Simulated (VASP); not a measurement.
# Levels at Γ in cubic SiC from an sp³ nearest-neighbour tight-binding model

I have a plane-wave band structure of cubic silicon carbide and want to know how much of it at Γ follows from atomic levels and the bond length. The gap of this crystal is indirect, so the levels at Γ don't give the absorption edge. They do give the energies of vertical transitions there and the full width of the valence bands, and a simple model should at least put them in the right order.

## Two-by-two problems at Γ

I keep one s and three p orbitals on each atom, take them as orthogonal, and let only nearest neighbours couple. For Bloch sums on the two sublattices, the coupling between orbital α on carbon and β on silicon is

H_αβ(k) = Σⱼ exp(ik·dⱼ) ⟨α|H|βⱼ⟩

with the four bonds dⱼ along (1,1,1), (1,−1,−1), (−1,1,−1) and (−1,−1,1). At Γ every phase factor is 1. With l, m, n the direction cosines of a bond, the sums are

s with s: Σ V_ss = 4V_ss

s with pₓ: V_sp Σ l = 0

pₓ with p_y: (V_ppσ − V_ppπ) Σ lm = 0

pₓ with pₓ: E_xx = Σ [l² V_ppσ + (1 − l²) V_ppπ] = (4/3)V_ppσ + (8/3)V_ppπ

The last line uses l² = 1/3 on every bond. So s and p decouple, and each p direction stands alone. For s the secular equation is

(ε_sᵃ − E)(ε_sᶜ − E) − (4V_ss)² = 0

E = (ε_sᵃ + ε_sᶜ)/2 ± √[δ_s² + (4V_ss)²], δ_s = (ε_sᶜ − ε_sᵃ)/2

The p levels have the same form with δ_p and E_xx, each threefold. Eight electrons fill the lower s level and the lower p levels.

## The s hopping from free electrons

For V_ss I use the empty lattice. Its lowest state at Γ is a constant, with equal amplitude on both atoms: the bonding s level. The next plane waves are the eight of type ⟨111⟩. From them I can build

f = cos X cos Y cos Z − sin X sin Y sin Z, with X = 2πx/a and likewise Y, Z

This has the full tetrahedral symmetry, equals +1 on the atom at the origin and −1 on the atom at (a/4)(1,1,1), so it is the antibonding s level. Its height above the bottom, with a = 4d/√3, is set equal to the splitting for two like atoms:

8|V_ss| = (ħ²/2m₀) · 3(2π/a)² = (9π²/8) ħ²/(m₀d²)

|V_ss| = (9π²/64) ħ²/(m₀d²)

The d⁻² law is thus fixed for s. For p I merely assume it, and scale the coupling from diamond:

E_xx = E_xx⁰ (d₀/d)²

In diamond δ_p vanishes, so the separation of the threefold levels is 2E_xx⁰. I take it from a calculation with the same functional as the reference for SiC.

| quantity | symbol | value | unit | origin |
| --- | --- | --- | --- | --- |
| bond length | d | 1.887 | Å | from the cell |
| s level of C | ε_s^a | −0.5009 | Ha | tabulated LDA level of the free atom (pymatgen's element data) |
| p level of C | ε_p^a | −0.1992 | Ha | tabulated LDA level of the free atom (pymatgen's element data) |
| s level of Si | ε_s^c | −0.3981 | Ha | tabulated LDA level of the free atom (pymatgen's element data) |
| p level of Si | ε_p^c | −0.1533 | Ha | tabulated LDA level of the free atom (pymatgen's element data) |
| bond length of C | d_0 | 1.544 | Å | from the cell |
| separation of the threefold conduction and valence levels at Γ in C | 2E_xx^0 | 5.590 | eV | computed [1] |

[1] Computed: VASP 6.6.1, plane waves and PAW, Kohn-Sham DFT, PBE.

Constants: ħ^2/2m_0 = 3.81 eV Å²; E_h = 27.211 eV.

## Numbers

The s levels first:

4|V_ss| = 4 × (9π²/64) × 2 × 3.81 eV Å² / (1.887 Å)² = 11.88 eV

δ_s = (−0.3981 + 0.5009) × 27.211 eV / 2 = 1.399 eV

Γ₁c − Γ₁v = 2√(1.399² + 11.88²) eV = 23.92 eV

Then the p levels:

E_xx = (5.590 eV / 2) × (1.544/1.887)² = 1.871 eV

δ_p = (−0.1533 + 0.1992) × 27.211 eV / 2 = 0.6245 eV

Γ₁₅c − Γ₁₅v = 2√(0.6245² + 1.871²) eV = 3.945 eV

The polarity of the valence top is

α_p = δ_p / [(Γ₁₅c − Γ₁₅v)/2] = 0.6245/(3.945/2) = 0.32

In this model the weight on carbon is (1 + α_p)/2, about two thirds.

The valence width is the bonding p level less the bonding s level:

W = (ε_pᵃ + ε_pᶜ − ε_sᵃ − ε_sᶜ)/2 − (Γ₁₅c − Γ₁₅v)/2 + (Γ₁c − Γ₁v)/2

W = 0.5465 × 27.211 eV / 2 − 3.945 eV / 2 + 23.92 eV / 2 = 7.435 eV − 3.945 eV / 2 + 23.92 eV / 2 = 17.42 eV

The s-like conduction level then lies above the valence top by

E₀ = 23.92 eV − 17.42 eV = 6.500 eV

As a second scale for the width I take the Fermi energy of eight free electrons in the cell volume a³/4. Two electrons per state in a sphere of radius k_F give k_F³ = 3π²n, and with a = 4.358 Å the volume is 20.69 Å³:

E_F = 3.81 eV Å² × (3π² × 8 / 20.69 Å³)^(2/3) = 19.35 eV

| step | symbol | value | unit |
| --- | --- | --- | --- |
| four times the s-s hopping | 4∣V_ss∣ | 11.88 | eV |
| half the difference of the s levels | δ_s | 1.399 | eV |
| separation of the two s-like levels | Γ_1c - Γ_1v | 23.92 | eV |
| p-p coupling | E_xx | 1.871 | eV |
| half the difference of the p levels | δ_p | 0.6245 | eV |
| separation of the two p-like levels | Γ_15c - Γ_15v | 3.945 | eV |
| valence width at Γ | W | 17.42 | eV |
| s-like conduction level above the valence top | E_0 | 6.500 | eV |
| free-electron width for eight electrons a cell | E_F | 19.35 | eV |
| polarity of the p-like valence top | α_p | 0.32 | – |

## Against the Kohn-Sham levels

The reference is a computed PBE band structure, not a measurement.

| quantity | model | reference value | unit | model less reference |
| --- | --- | --- | --- | --- |
| separation of the s-like levels, against the Kohn-Sham bands | 23.92 | 21.64 (a) | eV | +2.28 (+10.5 %) |
| separation of the p-like levels | 3.945 | 7.289 (a) | eV | −3.34 (−46 %) |
| valence width, tight binding | 17.42 | 15.41 (a) | eV | +2.01 (+13.0 %) |
| valence width, free electrons | 19.35 | 15.41 (a) | eV | +3.94 (+26 %) |
| s-like conduction level | 6.500 | 6.230 (a) | eV | +0.27 |

(a) Full calculation, as in [1].

The model gets the order of the conduction levels wrong. It puts the threefold p-like level lowest, 3.945 eV above the valence top, with the s-like level at 6.500 eV. In the full calculation the s-like level is lowest, at 6.230 eV, and the p-like one follows at 7.289 eV.

The p separation is the real failure, and the scaling law alone can't be blamed. The reference value for SiC exceeds the 5.590 eV of diamond although the bond is longer. Even with diamond's coupling left unscaled, the small δ_p, which enters as a square, would add little. Within this two-level form the polar term must therefore be too small, unless the coupling grows with bond length. With E_xx kept, δ_p would have to be about 3 eV, some five times the free-atom value. Charge transfer and the Madelung potential shift the levels in opposite senses and largely cancel, so I doubt that their remainder supplies all of this. The model also leaves out the overlap between orbitals and all excited orbitals, and these matter most for the conduction levels.

The s separation is too large by about a tenth, and δ_s is not the cause, since it adds less than 0.2 eV. Within the two-level form the s coupling from the empty lattice is too strong for SiC. In diamond the same empty-lattice splitting agrees with the full calculation to about 2 %, so the excess comes with the change of crystal and not from the matching as such.

The close value of E₀ is a cancellation. Half the s excess raises it by about 1.1 eV, and half the p shortfall lowers it by about 1.7 eV. In the valence width these two errors add to about 2.8 eV, yet the width is only 2.01 eV too large; the 7.435 eV between the mean s and mean p terms must therefore be about 0.8 eV too small. That last error raises E₀ again and leaves only a few tenths of an electronvolt. A tenth more s hopping alone would move E₀ up by about 1.2 eV, so the agreement is no support for the model.

The free-electron width is worse than the tight-binding one, as E_F belongs to a sphere in a uniform potential and knows nothing of the gap that holds the filled states down. Semilocal conduction levels also lie too low against experiment, so correcting the reference would widen the p miss further. For SiC I would trust this model for the s separation and the valence width to between a tenth and a seventh, and not for the conduction levels at Γ.

Measured cost of this study's runs, whether or not they are used above (VASP, SCF and bands, PBE, 2 atoms, cutoff 520 eV), on shared hosts:

| formula | k-mesh | hardware | wall time |
| --- | --- | --- | --- |
| C | 7×7×7 | 4 MPI ranks of AMD EPYC 7R43 (Zen 3) | 12 s |
| SiC | 5×5×5 | 4 MPI ranks of Intel Xeon Platinum 8488C (Sapphire Rapids) | 8.2 s |

[Starting structures of one or more of these runs were taken from the Crystallography Open Database.]
